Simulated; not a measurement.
# Bands by layer and vacuum level of the (110) face of In (6-atom slab), part 2 of 4

How far below the vacuum do the levels of the (110) face of In (6-atom slab) lie, and where along the normal do they sit?

DFT, PBE, plane-wave PAW, default files, scalar-relativistic (the session's first sound run).

So far, work function, upper face (eV): step 3 (relaxing the atoms) 3.89.

## (4) Bands by layer

This is the main run. States are solved along the surface zone's path and weighed by where they lie along the normal, since photoemission sees the top layers.

input.yaml reads:

```yaml
crystal:
  lattice:
    - [3.376906444, 0.0, 0.0]
    - [-3.1296723965, 3.3678438885, 0.0]
    - [0.0, 0.0, 25.4938085962]
  atoms:
    - { symbol: In, position: [1.0, 1.0, 0.7295909429] }
    - { symbol: In, position: [1.0, 0.5, 0.6364694201] }
    - { symbol: In, position: [1.0, 1.0, 0.545084706] }
    - { symbol: In, position: [1.0, 0.5, 0.454915294] }
    - { symbol: In, position: [1.0, 1.0, 0.3635305799] }
    - { symbol: In, position: [1.0, 0.5, 0.2704090571] }
kpoints:
  mp_grid: { grid: [16, 16, 1] }
scf:
  occupations: { method: fermi_dirac, width: 0.05 }
  n_extra_bands: 11
hamiltonian:
  xc: pbe
  pseudopotentials: { kind: paw }
output:
  forces: true
  write_potential: true
  volumetric_format: []
  efg: { contact_densities: true }
  dos:
    projected: true
    de: 0.05
    e_range: [-30, 12]
    method: { smearing: { sigma: 0.15, scheme: gaussian } }
  eigenstates:
    kpoints:
      - [0.5, 0.0, 0.0]
      - [0.45833333, 0.0, 0.0]
      - [0.41666667, 0.0, 0.0]
      - [0.375, 0.0, 0.0]
      - [0.33333333, 0.0, 0.0]
      - [0.29166667, 0.0, 0.0]
      # [... 30 more points ...]
      - [0.05555556, 0.05555556, 0.0]
      - [0.02777778, 0.02777778, 0.0]
    e_range: [-8.0, 4.0]
    unfold:
      supercell_matrix: [[1, 0, 0], [0, 1, 0], [0, 0, 1]]
      layers:
        axis: 3
        edges: [0.113509, 0.409223, 0.409323, 0.590676, 0.590776, 0.886491]
```

Started as:

```console
$ dft run input.yaml --threads 2 --pin off --max-ram 6144MiB --backend cpu --events-out ev --progress --plain --runs-dir out
```

Numbers of over 12 decimals in the logs are rounded to 6 here.

What it wrote:

```text
[...]
Crystal: 6 atoms, lattice volume = 289.938 Å³
Basis set: ecut = 420 eV, 5679 PW (Γ), exchange–correlation on 48×64×360 points (8 copies of the dense FFT grid, shifted against one another)
Bands: 50, of which v1, the nominal top of the filled ones, is band 39 counted from 1 (38 counted from 0)
Symmetry: 8 space group operations
[...]
k-points: 73 of 256
[...]
SCF iter   1: F=—  HF=-33586.621684 eV  |F-HF|=—  |Δ(HF+E_count)|=         —  Δρ=1.96e-3  dr2=3.11e-1  ethr=1.77e-3  ⟨swp⟩=6.8  Hψ=14251  notcnv=0  defer=61
[...]
SCF iter   7: F=-33586.598480 eV  HF=-33586.598480 eV  |F-HF|=4.46e-8  |Δ(HF+E_count)|=   1.38e-7  Δρ=3.54e-6  dr2=5.32e-8  ethr=1.28e-10  ⟨swp⟩=17.7  Hψ=31418  notcnv=0
SCF 1 converged in 7 iterations: F = -33586.598480 eV  dr2 = 5.32e-8
[...]
SCF converged after 7 iterations
Free energy (F): -33586.598480 eV
[...]
Internal energy: -33586.572242 eV  (E = F + TS)
E sigma→0 (E₀):  -33586.585361 eV
Entropy (-TS):   -0.026238 eV (-4.373 meV/atom)
Fermi energy:    3.787242 eV
[...]
--- Forces (eV/Å), atoms counted from 1 ---
  atom   1  In     0.00000000     0.00000000     0.00316093
  atom   2  In     0.00000000     0.00000000     0.03747752
  atom   3  In     0.00000000     0.00000000     0.14753609
  atom   4  In     0.00000000     0.00000000    -0.14753609
  atom   5  In     0.00000000     0.00000000    -0.03747752
  atom   6  In     0.00000000     0.00000000    -0.00316093
  max |Σ_I F_I| component: 4.77e-18 eV/Å
[...]
atom   1  In V_zz =    +4.578513   η = 0.0067   by run symmetry: allowed
            electrostatic potential = -7932.400504 V   contact ρ = 1133098.985195 e/Å³
  atom   2  In V_zz =    +1.138208   η = 0.5487   by run symmetry: allowed
            electrostatic potential = -7932.430700 V   contact ρ = 1133070.577100 e/Å³
  atom   3  In V_zz =    +2.257748   η = 0.0031   by run symmetry: allowed
            electrostatic potential = -7932.413046 V   contact ρ = 1133077.970995 e/Å³
  atom   4  In V_zz =    +2.257748   η = 0.0031   by run symmetry: allowed
            electrostatic potential = -7932.413046 V   contact ρ = 1133077.970995 e/Å³
  atom   5  In V_zz =    +1.138208   η = 0.5487   by run symmetry: allowed
            electrostatic potential = -7932.430700 V   contact ρ = 1133070.577100 e/Å³
  atom   6  In V_zz =    +4.578513   η = 0.0067   by run symmetry: allowed
            electrostatic potential = -7932.400504 V   contact ρ = 1133098.985195 e/Å³
--- Band table (eV; the first three rows and the last of 73) ---
  k-point 0: bands = [... 35 lower, 0.4553, 2.3286, 4.4684, 6.2825, 7.4552, 7.6371, 7.6401, 8.0529, ... 7 higher]
  k-point 1: bands = [... 35 lower, 0.5010, 2.3902, 4.4900, 6.2775, 7.1186, 7.5125, 7.5441, 7.9562, ... 7 higher]
  k-point 2: bands = [... 35 lower, 0.6345, 2.5727, 4.4866, 5.9392, 6.0438, 6.9243, 7.0308, 7.8279, ... 7 higher]
  k-point 72: bands = [... 35 lower, 2.1434, 2.2239, 2.3343, 2.4029, 2.8197, 2.9805, 3.7343, 4.1699, ... 7 higher]
```

Run time: 49 s. Hardware: 2 threads of Arm Neoverse V1, shared host; peak memory 1 GiB; 97 s of CPU time.

Numbers from this step:

```
free energy                                    : -33586.5985 eV
energy at zero smearing                        : -33586.5854 eV
smearing term TS                               : 0.02624 eV
Fermi energy                                   : 3.787 eV
share of occupied states in no projected shell : 0.0015 of the occupied states in the window
DOS at the Fermi level                         : 3.020 states/eV/cell
work function, upper face                      : 3.878 eV
work function, lower face                      : 3.878 eV
```

A(k,E), total over k along the path and E. Zero: Fermi level.

Values in eV⁻¹, 12 rows by 16 columns, each cell a mean:
```
2.77 2.50 2.47 1.28 1.22 1.34 1.24 1.34 2.06 2.24 1.33 1.37 1.34 1.22 1.34 1.24
2.35 3.48 2.22 0.45 0.32 1.24 0.70 0.58 1.84 2.30 1.40 1.27 0.66 0.32 1.24 0.70
2.73 3.24 1.85 0.77 0.87 1.29 1.42 1.52 1.65 2.12 1.07 1.59 0.88 0.87 1.29 1.42
2.35 1.49 0.82 0.19 0.14 1.60 1.03 0.78 1.64 2.21 1.78 1.70 0.23 0.14 1.60 1.03
4.48 1.28 0.21 0.92 0.93 1.10 1.47 1.63 1.64 1.88 1.50 0.88 0.90 0.93 1.10 1.47
2.75 1.01 0.71 0.17 0.18 0.32 1.41 1.23 1.07 0.99 1.09 0.60 0.17 0.18 0.32 1.41
1.36 0.94 0.51 0.90 0.85 0.97 1.06 1.22 1.28 1.81 1.25 0.77 0.90 0.85 0.97 1.06
0.85 0.85 0.72 0.23 0.29 0.60 1.52 1.30 1.90 1.67 2.14 0.74 0.23 0.29 0.60 1.52
0.43 1.08 0.70 0.85 0.74 0.71 2.12 2.71 1.26 1.47 1.55 0.72 0.86 0.74 0.71 2.12
0.07 1.14 0.80 0.37 0.44 0.75 1.64 2.13 1.36 1.01 1.08 0.92 0.38 0.44 0.75 1.64
0.04 0.82 0.89 0.95 0.96 0.86 0.90 0.51 0.83 0.15 0.65 0.94 0.94 0.96 0.86 0.90
0.03 0.31 1.24 0.80 0.67 1.13 0.44 0.08 0.08 0.05 0.12 1.18 0.82 0.67 1.13 0.44
```
Columns: k along the path (Å⁻¹) from 0 to 5.16 (not evenly spaced); rows upwards: E (eV) from -7.7 to 2.55.

A(k,E), top over k along the path and E. Zero: Fermi level.

Ten even steps from '_' (0.01 eV⁻¹) to '@' (1.97 eV⁻¹), each cell a mean:
```
**==++==++==--::::....::::==::----==----::....--::::....::--
++--==------______----....__..--++----....----..__..----....
--==##++++..______::..______..------==..::::--______::..____
--==++++==::::....::..--....::..--++::::--..........::..--..
--******::__........::::::==..::==--::::..--::........::::--
==++::::::________..--..::..::..::==--::::--..______..--....
----::......________--::..__::--------::----..________--::..
##==..____....____::::--::::::::--==--::::::....____::::--..
@@++::______..::::....::--==--::::::::::--____::::::__::..==
##--::..______________::....::--..__::--..______________::..
==::..__..____________::::::::....::______..____________::::
::......__::..____..::..----::__----..__....::______..::..--
..::....____::::::..__..______::::::==----____::::::..__..__
__........__________..--..__..==::..++++....__________..--__
__::........________::..++====::..::----......________..::++
__..::..__::..____::__::--==++::::::::::........__..::__::--
____......__..::::......==++--....::..::....__..::::__....++
____::::....________....::--::--::..__........________..::--
____..::......____........__......______::......____........
______::::__..::::....::________________::::__..::::....::__
______......______..::..________________......______..::..__
________::..::....::::..__________________::..::......::____
```
Columns: k along the path (Å⁻¹) from 0 to 5.16 (not evenly spaced); rows upwards: E (eV) from -7.7 to 2.55.

A(k,E), middle over k along the path and E. Zero: Fermi level.

Ten even steps from '0' (0.01 eV⁻¹) to '9' (2.07 eV⁻¹), each cell a mean:
```
433344212201231323231113121112
523222000220101232311330003201
334322000110000332411120001100
235352100102101124222111001021
267740011111231132111211111112
352320000111112124211220001111
232210000031001233112310000210
423001000122111144212310001221
984100111022221223323001110212
832200000002101311231000000020
521010000002222112001100000022
311001000121342032101110001213
121000111101000123223001111010
111000000003001321451000000030
011100000011332301331000000113
021101000102325221331010001023
001110111011333111321101110113
002110000011462113011110000115
001111100101113331011110001011
000110122111200100002101220121
000211000012000000001110001120
000121111111000000001211011110
```
Columns: k along the path (Å⁻¹) from 0 to 5.16 (not evenly spaced); rows upwards: E (eV) from -7.7 to 2.55.

Peaks of A(k,E) at the labelled points: for each region the eleven nearest the zero at most, each over 6 % of that point's highest, and the highest may be left out; weight and spread sum the levels within three half widths or 0.3 eV, so near peaks share levels. Peaks of the spectral function, the first 40 of 106 rows:

```
point  weight on  E (eV)  A (1/eV)  weight near the peak  rms spread of levels (eV)
(½,0)      total   -2.72     3.033                     3                      0.176
(½,0)      total   -2.36     5.185                     3                      0.176
(½,0)      total    -1.6     8.031                     6                       0.17
(½,0)      total   -0.94      4.15                     3                      0.243
(½,0)      total   -0.04     2.716                     2                      0.218
(½,0)      total    0.38     2.678                     2                      0.218
(½,0)      total    1.16     2.744                     1                          0
(½,0)      total    1.74     6.039                     3                      0.056
(½,0)      total    2.58     4.379                     3                      0.152
(½,0)        top   -2.36     1.589                 0.816                      0.161
(½,0)        top   -1.44     2.598                 1.661                      0.129
(½,0)        top   -0.94     1.609                 1.222                      0.244
(½,0)        top   -0.06     0.948                 0.686                      0.218
(½,0)        top    0.38     0.905                 0.686                      0.218
(½,0)        top    1.16     0.919                 0.335                          0
(½,0)        top    1.74     1.934                 0.931                      0.053
(½,0)        top    2.58     1.723                 1.218                      0.155
(½,0)     middle   -2.72     1.621                 1.367                      0.183
(½,0)     middle   -2.36     2.004                 1.367                      0.183
(½,0)     middle    -1.6     3.314                 1.977                      0.133
(½,0)     middle   -0.84     1.014                 0.448                      0.076
(½,0)     middle   -0.04      0.82                 0.628                      0.218
(½,0)     middle    0.38     0.868                 0.628                      0.218
(½,0)     middle    1.16     0.905                 0.329                          0
(½,0)     middle    1.76     2.191                 1.136                      0.059
    Γ      total   -6.64     2.178                     1                          0
    Γ      total   -5.16     2.168                     1                          0
    Γ      total   -3.34     2.158                     1                          0
    Γ      total   -1.46     2.161                     1                          0
    Γ      total    0.68     2.167                     1                          0
    Γ      total     2.5     2.227                     1                          0
    Γ        top   -6.64     0.731                 0.335                          0
    Γ        top   -5.16     0.831                 0.384                          0
    Γ        top   -3.34     0.754                 0.349                          0
    Γ        top   -1.46     0.785                 0.364                          0
    Γ        top    0.68      0.83                 0.384                          0
    Γ        top     2.5     0.805                 0.366                          0
    Γ     middle   -6.64     0.715                  0.33                          0
    Γ     middle   -5.16     0.505                 0.231                          0
    Γ     middle   -3.34     0.648                 0.301                          0
```

The DOS has structure finer than the step of the table below, so its rows give means over 1 eV, whole bins alone (the curve runs from -16.7 to 2.48 eV). Peaks (eV: height): total -14.4: 128; In 5p -4.7: 1.17, -0.6: 3.19, 0.8: 3.00, 1.8: 3.32; In 5s -4.1: 1.88, -3.6: 1.69, -2.8: 1.72, 0.8: 1.11; In 4d -14.4: 127.

Table of DOS by E, zero at the Fermi level; means over each step; values in states/eV/cell:

```
E (eV)   total   In 5p   In 5s    In 4d
   -16       0       0       0        0
   -15    27.3  0.0717  0.0339     27.2
   -14    32.7  0.0629  0.0149     32.7
   -13       0       0       0        0
   -12       0       0       0        0
   -11       0       0       0        0
   -10  7.0e-4  9.0e-5  6.1e-4        0
    -9   0.406   0.124   0.281   3.1e-4
    -8    1.01   0.462   0.545  0.00282
    -7    1.35   0.685   0.652  0.00724
    -6    1.79   0.904   0.871   0.0130
    -5    2.12   0.978    1.12   0.0175
    -4    2.49   0.878    1.58   0.0214
    -3    2.33   0.834    1.46   0.0136
    -2    1.90    1.16   0.720  0.00907
    -1    3.09    2.44   0.597   0.0167
     0    2.87    2.13   0.681   0.0139
     1    3.28    2.43   0.758   0.0143
```

Simulated valence spectra by photon energy, shown to 13 eV, since a deeper line would dwarf them at some energies; the 100 % can be that line's tail at the edge; this run's widths, added to any smearing of the DOS itself: Gaussian 0.3 eV, Lorentzian 0.05 eV. The intensity by binding energy, zero at the Fermi level; values in % of the maximum within 13 eV:

```
binding energy (eV)  21.2 eV  40.8 eV  60 eV  1486.7 eV  8047.8 eV
                 -1    0.498     1.17   1.05       1.04      0.525
                  0     39.2     19.2   9.68       38.8       30.5
                  1     81.0     36.5   17.7       72.5       54.1
                  2     39.3     23.1   13.8       55.2       49.1
                  3     27.2     29.1   21.0       82.8       85.0
                  4     32.1     37.0   27.8       96.4       96.7
                  5     35.5     32.0   22.8       77.5       73.9
                  6     29.2     24.2   16.9       56.4       52.3
                  7     23.3     19.3   13.6       44.8       41.3
                  8     14.7     14.8   11.1       33.3       31.0
                  9     4.23     11.0   9.83       19.5       17.7
                 10    0.138     11.1   11.1       6.12       1.05
                 11   0.0737     18.4   18.4       9.80       1.33
                 12        -     36.7   36.7       19.3       2.45
```

Maxima picked by a test of local sharpness, so broad peaks and shoulders can be missing; peaks within 0.45 eV of a curve's cut are left out. Valence peaks, by row, the first 40 of 45 rows:

```
photon energy (eV)  binding energy (eV)  height (% of the maximum within 13 eV)  main shell  its share (%)
              21.2                 7.15                                   24.56       In 5p          98.72
              21.2                  6.4                                   31.72       In 5p          98.72
              21.2                 5.65                                   33.22       In 5p          98.67
              21.2                  4.8                                   37.98       In 5p          98.41
              21.2                 4.15                                   34.18       In 5p          97.67
              21.2                  3.6                                    28.5       In 5p          97.41
              21.2                 2.15                                   40.14       In 5p          99.04
              21.2                 0.65                                     100       In 5p          99.63
              40.8                14.45                                   47063       In 4d          99.99
              40.8                 7.15                                   20.19       In 4d          35.35
              40.8                  6.4                                   25.52       In 5p          34.18
              40.8                 5.65                                   27.73       In 4d          33.47
              40.8                 4.75                                   34.25       In 5s          37.49
              40.8                 4.15                                   38.77       In 5s          43.91
              40.8                 2.75                                   32.54       In 5s          45.18
              40.8                 0.65                                   46.41       In 5p          63.88
                60                14.45                                   47067       In 4d            100
                60                 7.15                                   14.17       In 4d           50.4
                60                  6.4                                   17.67       In 4d          47.54
                60                 5.65                                   19.36       In 4d          47.95
                60                 4.15                                   29.03       In 5s          50.09
                60                  2.8                                   22.53       In 5s          56.19
                60                  0.6                                   22.85       In 4d          41.17
              1487                 14.5                                   24369       In 4d          99.97
              1487                  8.3                                   32.69       In 5s          66.84
              1487                 7.65                                   43.22       In 5s          64.42
              1487                 7.15                                   47.58       In 5s          62.26
              1487                  6.4                                    60.6       In 5s          62.42
              1487                 5.65                                   65.49       In 5s          63.18
              1487                  4.7                                   84.46       In 5s          67.56
              1487                  4.1                                     100       In 5s          74.18
              1487                 3.65                                   90.36       In 5s          76.07
              1487                 2.75                                   92.84       In 5s          74.23
              1487                  0.6                                   97.02       In 5p          58.41
              8048                 14.5                                    2978       In 4d          99.76
              8048                  8.3                                   30.86       In 5s          84.18
              8048                 7.65                                   40.59       In 5s          81.35
              8048                 7.15                                   44.11       In 5s          79.66
              8048                  6.4                                   56.32       In 5s          79.53
              8048                 5.65                                   61.06       In 5s          80.25
```

The planar mean, electrostatic potential oscillates, so the rows of the table below give means over windows of 2.34 Å about each position, cut where the curve ends. Its maxima inside the range that stand out by 2 % of the span (Å: eV): 8.1: -0.0671, 10.5: -0.254, 12.7: -0.412, 15.0: -0.254, 17.4: -0.0671. Its minima: 6.9: -9.37, 9.2: -9.33, 11.6: -9.48, 13.9: -9.48, 16.3: -9.33, 18.6: -9.37.

From the Fermi level. Table of planar mean, electrostatic potential by z; means over each step:

```
z (Å)  planar mean, electrostatic potential (eV)
 1.17                                       3.88
 3.51                                       3.85
 5.85                                      -1.36
 8.19                                      -4.82
10.53                                      -5.04
12.87                                      -5.24
15.21                                      -5.03
17.55                                      -4.82
19.89                                    0.00738
22.23                                       3.86
24.57                                       3.88
```

The spectra weight each projected shell by its atomic cross section (Dirac–Hartree–Slater) and angular factor, for unpolarised light with the analyser at 90° from the beam. Broadening, on top of any smearing of the DOS itself: a Gaussian of 0.3 eV and a Lorentzian of 0.05 eV plus 0 times the binding energy (full widths), Fermi edge at 300 K. Each atom is damped by exp[−depth/(λ cos θ)], θ = 0° from the normal, λ from the universal curve. Curves are cut 10 eV under the photon energy, above any shell that the free atom's threshold puts out of reach, or at the lower edge of the window: 11.2 eV at 21.2 eV, 16.8 eV at 40.8 eV, 16.8 eV at 60 eV, 16.8 eV at 1486.7 eV and 16.8 eV at 8047.8 eV. Dipole terms alone, which is rough above 3 keV; no background, satellites or final-state effects.

Share of each shell in the spectrum's area (%), by photon energy:

```
shell  21.2 eV  40.8 eV  60 eV  1486.7 eV  8047.8 eV
In 5s      1.1      0.3    0.2        2.4       18.5
In 5p     98.9      0.4    0.1        1.3        5.1
In 4d      0.0     99.4   99.7       96.3       76.5
```

Cross sections used, in Mb an electron:

```
shell  21.2 eV  40.8 eV  60 eV  1486.7 eV  8047.8 eV
In 5s   0.0079    0.041  0.042     5.0e-4     1.9e-5
In 5p     0.37    0.050  0.018     2.4e-4     4.9e-6
In 4d        -      2.9    3.0     0.0031     1.4e-5
```

[end of part 2 of 4]

[Logs are printed without paths, hosts, clocks, repeated set-up lines and the standing remarks that a program may print on its own settings, such as how far it seeks lower states.]

[Hosts, paths, dates, database ids (printed as entryN), source tags and the programs' standing remarks are cut or masked in the printed files.]

[Maps of the electrostatic potential energy from the program leave out the sawtooth potential of an applied field or a dipole correction, so their vacuum need not be flat; work functions include it.]
